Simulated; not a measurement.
**Collinear magnetic orders of MnPt**

Wanted: the moments of MnPt and the energy of each order that was tried.

Method: PBEsol; plane-wave spin-polarised DFT, collinear, default PAW files, self-consistent single point.

This is a report of a sequence of runs, with most program output left out.

## 1. Set-up

The structure is tetragonal, space group P4/mmm (No. 123). The conventional cell has a = 2.830 Å, b = 2.830 Å, c = 3.660 Å, α = 90.00°, β = 90.00°, γ = 90.00°. Nearest to Mn lie 8 Pt at 2.71 Å and 4 Mn at 2.83 Å. Nearest to Pt lie 8 Mn at 2.71 Å and 4 Pt at 2.83 Å. Farther neighbours are not listed.

Coordinates:

```cif
data_structure
_symmetry_space_group_name_H-M 'P4/mmm'
_symmetry_Int_Tables_number 123
_cell_length_a 2.8300
_cell_length_b 2.8300
_cell_length_c 3.6600
_cell_angle_alpha 90.000
_cell_angle_beta 90.000
_cell_angle_gamma 90.000
_cell_volume 29.31
loop_
_atom_site_label
_atom_site_type_symbol
_atom_site_symmetry_multiplicity
_atom_site_Wyckoff_symbol
_atom_site_fract_x
_atom_site_fract_y
_atom_site_fract_z
_atom_site_occupancy
Mn1 Mn 1 a 0.00000 0.00000 0.00000 1
Pt1 Pt 1 d 0.50000 0.50000 0.50000 1
```

## 2. Order 1, typed as ferro +

The first start has every moment pointing the same way.

Input file input.yaml:

```yaml
crystal:
  lattice:
    - [2.83, 0.0, 0.0]
    - [0.0, 2.83, 0.0]
    - [0.0, 0.0, 3.66]
  atoms:
    - { symbol: Mn, position: [0.0, 0.0, 0.0], spin: 3.5 }
    - { symbol: Pt, position: [0.5, 0.5, 0.5] }
magnetization:
  spin_polarized: true
kpoints:
  mp_grid: { grid: [14, 14, 10] }
hamiltonian:
  xc: pbesol
scf:
  occupations: { method: fermi_dirac, width: 0.15 }
  lower_state_search: "off"
checkpoint:
  write: ground.run
  compress: false
  write_wavefunctions: false
  write_every: 100000
```

On the command line:

```
> dft run input.yaml --threads 4 --pin off --max-ram 8192MiB --backend cpu --events-out ev --progress --plain --runs-dir out
```

It took 5.7 s on 4 threads of Arm Neoverse V1, shared host; peak memory 0.47 GiB; 19 s of CPU time.

Site moment by atom:

```tsv
atom	site moment (μB)
Mn1	3.64
Pt2	0.34
```

The run ends ferromagnetic, with moments up to 3.64 μB.

## 3. Order 2, typed as antiferro q=(1/2,1/2,1/2) +−

Wavevectors q are in fractions of the reciprocal vectors of the first cell as typed.

Opposed moments come next.

This order needs a doubled cell of 4 atoms.

input.yaml, the sections that differ from step 2:

```yaml
crystal:
  lattice:
    - [5.66, 0.0, 0.0]
    - [2.83, 2.83, 0.0]
    - [2.83, 0.0, 3.66]
  atoms:
    - { symbol: Mn, position: [0.0, 0.0, 0.0], spin: 3.5 }
    - { symbol: Mn, position: [0.5, 0.0, 0.0], spin: -3.5 }
    - { symbol: Pt, position: [0.75, 0.5, 0.5] }
    - { symbol: Pt, position: [0.25, 0.5, 0.5] }
kpoints:
  mp_grid: { grid: [13, 13, 13] }
# magnetization, hamiltonian, scf, checkpoint: as in step 2
```

Elapsed: 8.4 s, on 4 threads; peak memory 0.82 GiB; 32 s of CPU time.

Site moment by atom:

```tsv
atom	site moment (μB)
Mn1	3.58
Mn2	-3.58
Pt3	0.00
Pt4	0.00
```

The run ends antiferromagnetic, with moments up to 3.58 μB, 126 meV an atom below the first run in free energy.

## 4. Start 3: antiferro q=(0,1/2,1/2) +−

The density is converged from the given moments; the state reached depends on that start.

This order needs a doubled cell of 4 atoms.

This run holds the same structure in another cell (a 5.660 → 2.830 Å, b 4.002 → 5.660 Å, α 64.4 → 52.3°, β 52.3 → 90.0°, γ 45.0 → 90.0°).

input.yaml, the sections that differ from step 3:

```yaml
crystal:
  lattice:
    - [2.83, 0.0, 0.0]
    - [0.0, 5.66, 0.0]
    - [0.0, 2.83, 3.66]
  atoms:
    - { symbol: Mn, position: [0.0, 0.0, 0.0], spin: 3.5 }
    - { symbol: Mn, position: [0.0, 0.5, 0.0], spin: -3.5 }
    - { symbol: Pt, position: [0.5, 0.0, 0.5] }
    - { symbol: Pt, position: [0.5, 0.5, 0.5] }
kpoints:
  mp_grid: { grid: [13, 10, 10] }
# magnetization, hamiltonian, scf, checkpoint: as in step 3
```

Wall time 9.8 s (4 threads); peak memory 0.85 GiB; 38 s of CPU time.

Site moment by atom:

```tsv
atom	site moment (μB)
Mn1	3.60
Mn2	-3.60
Pt3	0.00
Pt4	0.00
```

The run ends antiferromagnetic, with moments up to 3.60 μB, 27.9 meV an atom below the first run in free energy.

## 5. Run 4 (antiferro q=(0,1/2,0) +−)

This order needs a doubled cell of 4 atoms.

This run holds the same structure in another cell (c 4.626 → 3.660 Å, α 52.3 → 90.0°).

input.yaml, the sections that differ from step 4:

```yaml
crystal:
  lattice:
    - [2.83, 0.0, 0.0]
    - [0.0, 5.66, 0.0]
    - [0.0, 0.0, 3.66]
  atoms:
    - { symbol: Mn, position: [0.0, 0.0, 0.0], spin: 3.5 }
    - { symbol: Mn, position: [0.0, 0.5, 0.0], spin: -3.5 }
    - { symbol: Pt, position: [0.5, 0.25, 0.5] }
    - { symbol: Pt, position: [0.5, 0.75, 0.5] }
kpoints:
  mp_grid: { grid: [14, 7, 10] }
# magnetization, hamiltonian, scf, checkpoint: as in step 4
```

The job ended after 9.4 s (4 threads; peak memory 0.8 GiB).

The run ends antiferromagnetic, with moments up to 3.63 μB, 104 meV an atom below the first run in free energy.

## 6. Order 5, typed as antiferro q=(0,0,1/2) +−

The cell is doubled to 4 atoms to hold this order.

This run holds the same structure in another cell (b 5.660 → 2.830 Å, c 3.660 → 7.320 Å).

input.yaml, the sections that differ from step 5:

```yaml
crystal:
  lattice:
    - [2.83, 0.0, 0.0]
    - [0.0, 2.83, 0.0]
    - [0.0, 0.0, 7.32]
  atoms:
    - { symbol: Mn, position: [0.0, 0.0, 0.0], spin: 3.5 }
    - { symbol: Mn, position: [0.0, 0.0, 0.5], spin: -3.5 }
    - { symbol: Pt, position: [0.5, 0.5, 0.25] }
    - { symbol: Pt, position: [0.5, 0.5, 0.75] }
kpoints:
  mp_grid: { grid: [14, 14, 5] }
# magnetization, hamiltonian, scf, checkpoint: as in step 5
```

Elapsed: 4.5 s, on 4 threads; peak memory 0.6 GiB; 17 s of CPU time.

The run ends antiferromagnetic, with moments up to 3.66 μB, 30.6 meV an atom below the first run in free energy.

## 7. Order 6, typed as antiferro q=(1/2,1/2,0) +−

This order needs a doubled cell of 4 atoms.

This run holds the same structure in another cell (a 2.830 → 5.660 Å, b 2.830 → 4.002 Å, c 7.320 → 3.660 Å, γ 90.0 → 45.0°).

input.yaml, the sections that differ from step 6:

```yaml
crystal:
  lattice:
    - [5.66, 0.0, 0.0]
    - [2.83, 2.83, 0.0]
    - [0.0, 0.0, 3.66]
  atoms:
    - { symbol: Mn, position: [0.0, 0.0, 0.0], spin: 3.5 }
    - { symbol: Mn, position: [0.5, 0.0, 0.0], spin: -3.5 }
    - { symbol: Pt, position: [0.0, 0.5, 0.5] }
    - { symbol: Pt, position: [0.5, 0.5, 0.5] }
kpoints:
  mp_grid: { grid: [7, 14, 10] }
# magnetization, hamiltonian, scf, checkpoint: as in step 6
```

Elapsed: 5 s, on 4 threads; peak memory 0.63 GiB.

The run ends antiferromagnetic, with moments up to 3.66 μB, 159 meV an atom below the first run in free energy.

## 8. Energies of the orders

Lowest of the starts tried; no proof of the ground state. Ranking, by row:

```tsv
typed order	final state	order kept	energy over the lowest (meV an atom)	energy (meV a magnetic atom)	largest moment (μB)	net moment (μB a cell)	atoms
antiferro q=(1/2,1/2,0) +-	antiferromagnetic	yes	0	0	3.655	0	4
antiferro q=(1/2,1/2,1/2) +-	antiferromagnetic	yes	32.78	65.56	3.585	0	4
antiferro q=(0,1/2,0) +-	antiferromagnetic	yes	55.13	110.3	3.633	0	4
antiferro q=(0,0,1/2) +-	antiferromagnetic	yes	128.1	256.2	3.661	0	4
antiferro q=(0,1/2,1/2) +-	antiferromagnetic	yes	130.8	261.5	3.603	0	4
ferro +	ferromagnetic	yes	158.6	317.3	3.638	4.066	2
```

## 9. Check by the couplings

Couplings from a run on the lowest state (constrained moments), the nearest shells, then any above a tenth of the largest J:

```tsv
pair	distance (Å)	mean J (meV)	range within the shell (meV)
Mn–Mn	2.83	-22.6	0
Mn–Mn	3.66	15.1	0
Mn–Mn	4.00	3.23	0
Mn–Mn	4.63	-3.85	0
Mn–Mn	5.42	-7.68	0
Mn–Mn	5.66	3.74	0
Mn–Mn	6.33	0.232	0
Mn–Mn	6.74	0.647	0
```

With E = −Σ J e·e over ordered pairs, summed pair by pair out to 11.21 Å, the orders cost (meV a magnetic atom):

```tsv
typed order	self-consistent	from the couplings
antiferro q=(1/2,1/2,0) +-	0.0	0.0
antiferro q=(1/2,1/2,1/2) +-	65.6	34.2
antiferro q=(0,1/2,0) +-	110.3	37.1
antiferro q=(0,0,1/2) +-	256.2	134.4
antiferro q=(0,1/2,1/2) +-	261.5	227.7
ferro +	317.3	255.0
```

## 10. What came out

| Item | Value |
| --- | --- |
| lowest state found | antiferromagnetic (typed antiferro q=(1/2,1/2,0) +−) |
| largest site moment in that state | 3.66 μB |
| net moment a cell in that state | 0 μB |
| next state | antiferromagnetic, 65.6 meV a magnetic atom higher |

In words: Of the runs that finished, the antiferromagnetic state from the start «antiferro q=(1/2,1/2,0) +−» lies lowest, with moments up to 3.66 μB, 66 meV a magnetic atom below the next, another antiferromagnetic state. The moments on Mn change by no more than 3 % between the orders, so they keep their size. The couplings rank the orders as the self-consistent runs do; the largest miss is 122 meV, on an order at 256 meV. These are free energies at a smearing of 0.15 eV; extrapolated to zero width the step to the next state is 83.9 meV a magnetic atom.

**Limits.** The k meshes of the cells are not all equivalent, which blurs small differences. Only free energies at a smearing of 0.15 eV are compared; with states at the Fermi level the differences shift at zero width. Only 6 distinct collinear end states were compared; further patterns, canted and longer-period orders are not in the ranking. The cell is a database entry; whether it is the phase that this substance takes at low temperature was not checked, so the results belong to this structure alone. The program's own search for lower states was off in the run that this rests on.

[Logs and program files are shortened in this print: banners, set-up blocks, solver, clock and traceback lines can be left out without a mark of their own.]

[Logs are printed without paths, hosts, clocks, repeated set-up lines and the standing remarks that a program may print on its own settings, such as how far it seeks lower states.]

[Hosts, paths, dates, database ids (printed as entryN), source tags and the programs' standing remarks are cut or masked in the printed files.]

[Where a cell is said to come from a database of computed structures, the database is the Materials Project.]
